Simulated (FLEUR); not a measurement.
# EuS: parallel and opposed starts, part 2 of 2

Does EuS prefer parallel or opposed moments?

FLEUR MaX-R8.1; LDA (VWN) with U = 4.02 eV, J = 0.7 eV on Eu f; all-electron FLAPW, Dirac cores, scalar-relativistic bands.

So far, largest spin moment in the muffin-tin sphere (μB): step 2 (run 1 (ferro +)) 6.90.

The database entry behind the starting cell differs from later determinations by our own check (0.1 to 0.3 % short, probably kX units), so it need not match the best structure at ambient conditions.

## 3. Run 2 (antiferro q=(0,1/2,1/2) +-)

Reversing part of the moments tests the sign of the couplings between them.

The cell is doubled to 4 atoms to hold this order. The mesh is halved along the doubled vector, so that both cells sample the same points. The k list default-1 (kpts.xml, not shown) is a Γ-centred 6×3×6 mesh.

Contents of inp.xml:

```
<?xml version="1.0" encoding="UTF-8" standalone="no"?>
<fleurInput fleurInputVersion="0.39">
   <comment>
      EuS
   </comment>
   <calculationSetup>
      <cutoffs Kmax="3.6" Gmax="10.8" GmaxXC="10.8" numbands="0"/>
      <scfLoop itmax="130" minDistance="0.0001" maxIterBroyd="15" imix="Anderson" alpha="0.05" precondParam="0.0" spinf="2.0" sdNocoIR="T"/>
      <coreElectrons ctail="T" frcor="F" kcrel="0" coretail_lmax="0"/>
      <xcFunctional name="vwn" relativisticCorrections="F"/>
      <magnetism jspins="2"/>
      <soc l_soc="F" theta="0.0" phi="0.0" spav="F"/>
      <expertModes spex="0" secvar="F"/>
      <geometryOptimization l_f="F" forcealpha="1.0" forcemix="BFGS" epsdisp="0.00001" epsforce="0.00001"/>
      <ldaU l_linMix="F" mixParam="0.05" spinf="1.0"/>
   </calculationSetup>
   <cell>
      <bzIntegration valenceElectrons="46.0" mode="hist" fermiSmearingEnergy="0.00110248">
         <kPointListSelection listName="default-1"/>
         <xi:include xmlns:xi="http://www.w3.org/2001/XInclude" href="kpts.xml"> </xi:include>
      </bzIntegration>
      <xi:include xmlns:xi="http://www.w3.org/2001/XInclude" href="sym.xml"> </xi:include>
      <bulkLattice scale="1.0">
         <bravaisMatrix>
            <row-1>    0.0000000000000000     5.6285492621210995     5.6285492621210995</row-1>
            <row-2>   11.2570985242421990     0.0000000000000000    11.2570985242421990</row-2>
            <row-3>   11.2570985242421990     5.6285492621210995     5.6285492621210995</row-3>
         </bravaisMatrix>
      </bulkLattice>
   </cell>
   <atomSpecies>
      <species name="Europium (7.000" element="Eu" atomicNumber="63">
         <mtSphere radius="2.8" gridPoints="925" logIncrement="0.014"/>
         <atomicCutoffs lmax="10" lnonsphr="8"/>
         <electronConfig flipSpins="F">
            <coreConfig>(1s1/2) (2s1/2) (2p1/2) (2p3/2) (3s1/2) (3p1/2) (3p3/2) (4s1/2) (3d3/2) (3d5/2) (4p1/2) (4p3/2) (4d3/2) (4d5/2)</coreConfig>
            <valenceConfig>(5s1/2) (5p1/2) (5p3/2) (6s1/2) (4f5/2) (4f7/2)</valenceConfig>
            <stateOccupation state="(4f5/2)" spinUp="3.0" spinDown="0.0"/>
            <stateOccupation state="(4f7/2)" spinUp="4.0" spinDown="0.0"/>
         </electronConfig>
         <energyParameters s="6" p="6" d="5" f="4"/>
         <ldaU l="3" U="4.02" J="0.7" l_amf="F"/>
         <lo type="SCLO" l="0" n="5" eDeriv="0"/>
         <lo type="SCLO" l="1" n="5" eDeriv="0"/>
      </species>
      <species name="Europium (-7.000" element="Eu" atomicNumber="63">
         <mtSphere radius="2.8" gridPoints="925" logIncrement="0.014"/>
         <atomicCutoffs lmax="10" lnonsphr="8"/>
         <electronConfig flipSpins="F">
            <coreConfig>(1s1/2) (2s1/2) (2p1/2) (2p3/2) (3s1/2) (3p1/2) (3p3/2) (4s1/2) (3d3/2) (3d5/2) (4p1/2) (4p3/2) (4d3/2) (4d5/2)</coreConfig>
            <valenceConfig>(5s1/2) (5p1/2) (5p3/2) (6s1/2) (4f5/2) (4f7/2)</valenceConfig>
            <stateOccupation state="(4f5/2)" spinUp="0.0" spinDown="3.0"/>
            <stateOccupation state="(4f7/2)" spinUp="0.0" spinDown="4.0"/>
         </electronConfig>
         <energyParameters s="6" p="6" d="5" f="4"/>
         <ldaU l="3" U="4.02" J="0.7" l_amf="F"/>
         <lo type="SCLO" l="0" n="5" eDeriv="0"/>
         <lo type="SCLO" l="1" n="5" eDeriv="0"/>
      </species>
      <species name="Sulfur (S)" element="S" atomicNumber="16">
         <mtSphere radius="2.17" gridPoints="717" logIncrement="0.016"/>
         <atomicCutoffs lmax="8" lnonsphr="6"/>
         <electronConfig flipSpins="F">
            <coreConfig>(1s1/2) (2s1/2) (2p1/2) (2p3/2)</coreConfig>
            <valenceConfig>(3s1/2) (3p1/2) (3p3/2)</valenceConfig>
            <stateOccupation state="(3p1/2)" spinUp="0.666667" spinDown="0.666667"/>
            <stateOccupation state="(3p3/2)" spinUp="1.333333" spinDown="1.333333"/>
         </electronConfig>
         <energyParameters s="3" p="3" d="3" f="4"/>
      </species>
   </atomSpecies>
   <atomGroups>
      <atomGroup species="Europium (7.000">
         <relPos label="                   1">.0000000000 .0000000000 .0000000000</relPos>
         <force calculate="T" relaxXYZ="TTT"/>
      </atomGroup>
      <atomGroup species="Europium (-7.000">
         <relPos label="                   2">.0000000000 1.000/2.000 .0000000000</relPos>
         <force calculate="T" relaxXYZ="TTT"/>
      </atomGroup>
      <atomGroup species="Sulfur (S)">
         <relPos label="                   3">1.000/2.000 .0000000000 1.000/2.000</relPos>
         <force calculate="T" relaxXYZ="TTT"/>
      </atomGroup>
      <atomGroup species="Sulfur (S)">
         <relPos label="                   4">1.000/2.000 1.000/2.000 1.000/2.000</relPos>
         <force calculate="T" relaxXYZ="TTT"/>
      </atomGroup>
   </atomGroups>
   <output dos="F" band="F" slice="F">
      <bandDOS minEnergy="-.5*Htr" maxEnergy="0.5*Htr" sigma="0.015" storeEVData="T"/>
      <plotting iplot="0" polar="F">
         <plot TwoD="T" vec1="  1.0  0.0  0.0" vec2="  0.0  1.0  0.0" vec3="  0.0  0.0  1.0" zero="  0.0  0.0  0.0" file="plot"/>
      </plotting>
      <moessbauerParams electricFieldGradient="F" isomerShift="F" coreHyperfine="F" valenceHyperfine="F"/>
   </output>
</fleurInput>
```

Contents of crystal.txt:

```
EuS
&input film=F cartesian=F /
0.00000000000  2.97850000000  2.97850000000
5.95700000000  0.00000000000  5.95700000000
5.95700000000  2.97850000000  2.97850000000
1.8897261246
1.0 1.0 1.0

4
63 0.00000000000  0.00000000000  0.00000000000 : 7.000
63 0.00000000000  0.50000000000  0.00000000000 : -7.000
16 0.50000000000  0.00000000000  0.50000000000
16 0.50000000000  0.50000000000  0.50000000000

&kpt div1=6 div2=3 div3=6 gamma=T /
```

On the command line:

```bash
> OMP_NUM_THREADS=1 inpgen -f crystal.txt > inpgen.log  # inp.xml is then edited as shown
> OMP_NUM_THREADS=1 mpirun -n 4 fleur_MPI > fleur.log
```

The program printed:

```text
[banner, memory and clock lines left out]
Welcome to FLEUR        (www.flapw.de)
      MaX-Release 8.1          (www.max-centre.eu)

 ========== k-point set info ==========
 Selected k-point list: default-1
 k-point list type: mesh
 0 x 0 x 0
 Number of k points: 36

 ------------Calculation Setup---------------------------
 Number of PE/node        :            4
 Number of OMP-threads    :            1
 k-points in parallel     :            4
 pe's per k-point         :            1
 No of k-point loops      :            9
 Eigenvalue solver        :       lapack
 Number of basis functions:          601
 Approximate size of matrices (H+S) per k-point:         0.005 GB
 Iteration:     1   Distance:       8.40542979 me/bohr^3
 Iteration:     2   Distance:       6.56002468 me/bohr^3
 Iteration:     3   Distance:       3.86825888 me/bohr^3
 Iteration:     4   Distance:       3.09166529 me/bohr^3
 Iteration:     5   Distance:       2.40572578 me/bohr^3
 Iteration:     6   Distance:       2.04052035 me/bohr^3
 Iteration:     7   Distance:       0.34033584 me/bohr^3
 Iteration:     8   Distance:       0.28077143 me/bohr^3
 Iteration:     9   Distance:       0.02763354 me/bohr^3
 Iteration:    10   Distance:       0.02519316 me/bohr^3
 Iteration:    11   Distance:       0.00537737 me/bohr^3
 Iteration:    12   Distance:       0.00777572 me/bohr^3
 Iteration:    13   Distance:       0.00115146 me/bohr^3
 Iteration:    14   Distance:       0.00087739 me/bohr^3
 Iteration:    15   Distance:       0.00024017 me/bohr^3
 Iteration:    16   Distance:       0.00021210 me/bohr^3
 Iteration:    17   Distance:       0.00013917 me/bohr^3
 Iteration:    18   Distance:       0.00006727 me/bohr^3

 ********************************************************************
 Run finished successfully
 Stop message:
   all done
 ********************************************************************

--- out.xml (last complete iteration) ---
<iteration numberForCurrentRun="   18" overallNumber="   18">
         [... left out ...]
         <bandgap value="0.1466702654" units="eV"/>
         <sumValenceSingleParticleEnergies value="-5.8463079486" units="Htr"/>
         <FermiEnergy value="0.2426573288" units="Htr"/>
         <valenceDensity>
            <mtCharges spin="1">
               <mtCharge atomType="1" total="11.0174075" s="1.0435988" p="2.9368895" d="0.1912088" f="6.8426625"/>
               <mtCharge atomType="2" total="4.1283070" s="1.0364905" p="2.9088756" d="0.1581912" f="0.0217101"/>
               <mtCharge atomType="3" total="2.2327425" s="0.7498786" p="1.4754603" d="0.0064768" f="0.0007397"/>
               <mtCharge atomType="4" total="2.2124648" s="0.7478422" p="1.4545173" d="0.0089383" f="0.0009335"/>
            </mtCharges>
            <mtCharges spin="2">
               <mtCharge atomType="1" total="4.1283070" s="1.0364905" p="2.9088756" d="0.1581912" f="0.0217101"/>
               <mtCharge atomType="2" total="11.0174075" s="1.0435988" p="2.9368895" d="0.1912088" f="6.8426625"/>
               <mtCharge atomType="3" total="2.2124648" s="0.7478422" p="1.4545173" d="0.0089383" f="0.0009335"/>
               <mtCharge atomType="4" total="2.2327425" s="0.7498786" p="1.4754603" d="0.0064768" f="0.0007397"/>
            </mtCharges>
            <spinDependentCharge spin="1" total="23.0000000" interstitial="3.4090783" mtSpheres="19.5909217"/>
            <spinDependentCharge spin="2" total="23.0000000" interstitial="3.4090783" mtSpheres="19.5909217"/>
            <totalCharge value="46.0000000000"/>
         </valenceDensity>
         [... left out ...]
         <magneticMomentsInMTSpheres units="muBohr">
            <globalMagMoment atomType="1" vec="0.00000   0.00000   6.88910"/>
            <localMagMoment atomType="1" vec="0.00000   0.00000   6.88910"/>
            <globalMagMoment atomType="2" vec="0.00000   0.00000  -6.88910"/>
            <localMagMoment atomType="2" vec="0.00000   0.00000  -6.88910"/>
            <globalMagMoment atomType="3" vec="0.00000   0.00000   0.02028"/>
            <localMagMoment atomType="3" vec="0.00000   0.00000   0.02028"/>
            <globalMagMoment atomType="4" vec="0.00000   0.00000  -0.02028"/>
            <localMagMoment atomType="4" vec="0.00000   0.00000  -0.02028"/>
         </magneticMomentsInMTSpheres>
         [... left out ...]
         <totalEnergy value="   -22486.5712730971" units="Htr">
            <sumOfEigenvalues value="   -13785.0876386630">
               <coreElectrons value="-13779.2413307144"/>
               <valenceElectrons value="-5.8463079486"/>
            </sumOfEigenvalues>
            <densityCoulombPotentialIntegral value="-37471.7491067387"/>
            <densityEffectivePotentialIntegral value="-38163.4655764987"/>
            <chargeDenXCDenIntegral value="-521.4968924239"/>
            <FockExchangeEnergyValence value="0.0000000000"/>
            <FockExchangeEnergyCore value="0.0000000000"/>
         [... left out ...]
            <dftUCorrection value="-0.8161077592"/>
            <tkbTimesEntropy value="0.0000328763"/>
            <freeEnergy value="-22486.5713059734"/>
            <extrapolationTo0K value="-22486.5712895353"/>
         </totalEnergy>
         [... left out ...]
         <ldaUDensityMatrixConvergence>
            <distance spin="1" distance="0.000002"/>
            <distance spin="2" distance="0.000002"/>
         </ldaUDensityMatrixConvergence>
         <densityConvergence units="me/bohr^3">
            <chargeDensity spin="1" distance="0.0000360018"/>
            <chargeDensity spin="2" distance="0.0000360018"/>
            <overallChargeDensity distance="0.0000672706"/>
            <spinDensity distance="0.0000256748"/>
         </densityConvergence>
      </iteration>
```

Run time: 67 s. Hardware: 4 MPI ranks of Intel Xeon Platinum 8559C (Emerald Rapids), shared host; peak memory 0.5 GiB.

Spin moment in the muffin-tin sphere by atom:

```csv
atom,spin moment in the muffin-tin sphere (μB)
Eu1,6.89
Eu2,-6.89
S3,0.02
S4,-0.02
```

This step gave:

```
free energy                                                       : -611890.7772 eV
program's band gap on this mesh (in a metal only a level spacing) : 0.1467 eV
magnetization                                                     : 0 μB
final state                                                       : antiferromagnetic
```

It lies 14.5 meV a seeded atom over the first start, and its largest moment is 6.89 μB against 6.90 μB.

## 4. Order 3, typed as antiferro q=(0,0,1/2) +-

Reversing part of the moments tests the sign of the couplings between them.

This order needs a doubled cell of 4 atoms. The mesh is halved along the doubled vector, so that both cells sample the same points. The k list default-1 (kpts.xml, not shown) is a Γ-centred 6×6×3 mesh.

inp.xml, as its differences from that of step 3:

```diff
@@ -25,4 +25,4 @@
             <row-1>    0.0000000000000000     5.6285492621210995     5.6285492621210995</row-1>
-            <row-2>   11.2570985242421990     0.0000000000000000    11.2570985242421990</row-2>
-            <row-3>   11.2570985242421990     5.6285492621210995     5.6285492621210995</row-3>
+            <row-2>    5.6285492621210995     0.0000000000000000     5.6285492621210995</row-2>
+            <row-3>   11.2570985242421990    11.2570985242421990     0.0000000000000000</row-3>
          </bravaisMatrix>
@@ -77,3 +77,3 @@
       <atomGroup species="Europium (-7.000">
-         <relPos label="                   2">.0000000000 1.000/2.000 .0000000000</relPos>
+         <relPos label="                   2">.0000000000 .0000000000 1.000/2.000</relPos>
          <force calculate="T" relaxXYZ="TTT"/>
@@ -81,7 +81,4 @@
       <atomGroup species="Sulfur (S)">
-         <relPos label="                   3">1.000/2.000 .0000000000 1.000/2.000</relPos>
-         <force calculate="T" relaxXYZ="TTT"/>
-      </atomGroup>
-      <atomGroup species="Sulfur (S)">
-         <relPos label="                   4">1.000/2.000 1.000/2.000 1.000/2.000</relPos>
+         <relPos label="                   3">1.000/2.000 1.000/2.000 1.000/4.000</relPos>
+         <relPos label="                   4">1.000/2.000 1.000/2.000 -1.000/4.000</relPos>
          <force calculate="T" relaxXYZ="TTT"/>
```

Contents of crystal.txt:

```
EuS
&input film=F cartesian=F /
0.00000000000  2.97850000000  2.97850000000
2.97850000000  0.00000000000  2.97850000000
5.95700000000  5.95700000000  0.00000000000
1.8897261246
1.0 1.0 1.0

4
63 0.00000000000  0.00000000000  0.00000000000 : 7.000
63 0.00000000000  0.00000000000  0.50000000000 : -7.000
16 0.50000000000  0.50000000000  0.25000000000
16 0.50000000000  0.50000000000  0.75000000000

&kpt div1=6 div2=6 div3=3 gamma=T /
```

The program printed:

```text
[banner, memory and clock lines left out]
Welcome to FLEUR        (www.flapw.de)
      MaX-Release 8.1          (www.max-centre.eu)

 ========== k-point set info ==========
 Selected k-point list: default-1
 k-point list type: mesh
 0 x 0 x 0
 Number of k points: 36

 [... set-up left out ...]
 Iteration:     1   Distance:       8.26572731 me/bohr^3
 Iteration:     2   Distance:       6.55374595 me/bohr^3
 Iteration:     3   Distance:       3.78975431 me/bohr^3
 Iteration:     4   Distance:       3.08845674 me/bohr^3
 Iteration:     5   Distance:       2.32827817 me/bohr^3
[...]
[... left out ...]
            <freeEnergy value="-22486.5714859101"/>
            <extrapolationTo0K value="-22486.5714785722"/>
         </totalEnergy>
         [... left out ...]
         <ldaUDensityMatrixConvergence>
            <distance spin="1" distance="0.000003"/>
            <distance spin="2" distance="0.000003"/>
         </ldaUDensityMatrixConvergence>
         <densityConvergence units="me/bohr^3">
            <chargeDensity spin="1" distance="0.0000404887"/>
            <chargeDensity spin="2" distance="0.0000404893"/>
            <overallChargeDensity distance="0.0000555179"/>
            <spinDensity distance="0.0000589508"/>
         </densityConvergence>
      </iteration>
```

It took 60 s on 4 MPI ranks; peak memory 0.47 GiB; 4 min of CPU time.

Spin moment in the muffin-tin sphere by atom:

| atom | spin moment in the muffin-tin sphere (μB) |
| --- | --- |
| Eu1 | 6.90 |
| Eu2 | -6.90 |
| S3 | 0.00 |
| S4 | 0.00 |

This step gave:

* free energy: -611890.7821 eV
* program's band gap on this mesh (in a metal only a level spacing): 0.2339 eV
* magnetization: 0 μB
* final state: antiferromagnetic

It lies 12.0 meV a seeded atom over the first start, and its largest moment is 6.90 μB against 6.90 μB.

## 5. The states side by side

Free energies are divided by the number of seeded atoms, so that cells of unlike size compare. Wavevectors q in the names are fractions of the primitive cell's reciprocal vectors.

Orders:

```csv
start,final state,typed order kept,energy over the lowest (meV a seeded atom),largest sphere moment (μB),net moment (μB a primitive cell),mesh matched,CPU time (s)
ferro +,"ferromagnetic, with opposed induced moments",yes,0,6.899,7,yes,35.15
"antiferro q=(0,1/2,1/2) +-",antiferromagnetic,yes,14.46,6.889,0,yes,266.9
"antiferro q=(0,0,1/2) +-",antiferromagnetic,yes,12.01,6.899,0,yes,239.6
```

## 6. What came out

- lowest state found: ferromagnetic (typed ferro +)
- largest site spin moment: 6.90 μB
- next finished state: antiferromagnetic, 12.0 meV a seeded atom higher

In words: The lowest state found is ferromagnetic, reached from the start ferro +, with moments up to 6.90 μB. The next finished state costs 12 meV a seeded atom. Only 3 starts were tried; other patterns of signs, canted and longer-period orders were not. The f shell is half filled, so the spin-only picture is fair.

[Logs and program files are shortened in this print: banners, set-up blocks, solver, clock and traceback lines can be left out without a mark of their own.]

[Logs are printed without paths, hosts, clocks, repeated set-up lines and the standing remarks that a program may print on its own settings, such as how far it seeks lower states.]

[Hosts, paths, dates, database ids (printed as entryN), source tags and the programs' standing remarks are cut or masked in the printed files.]

[Where a cell is said to come from a database of computed structures, the database is the Materials Project.]
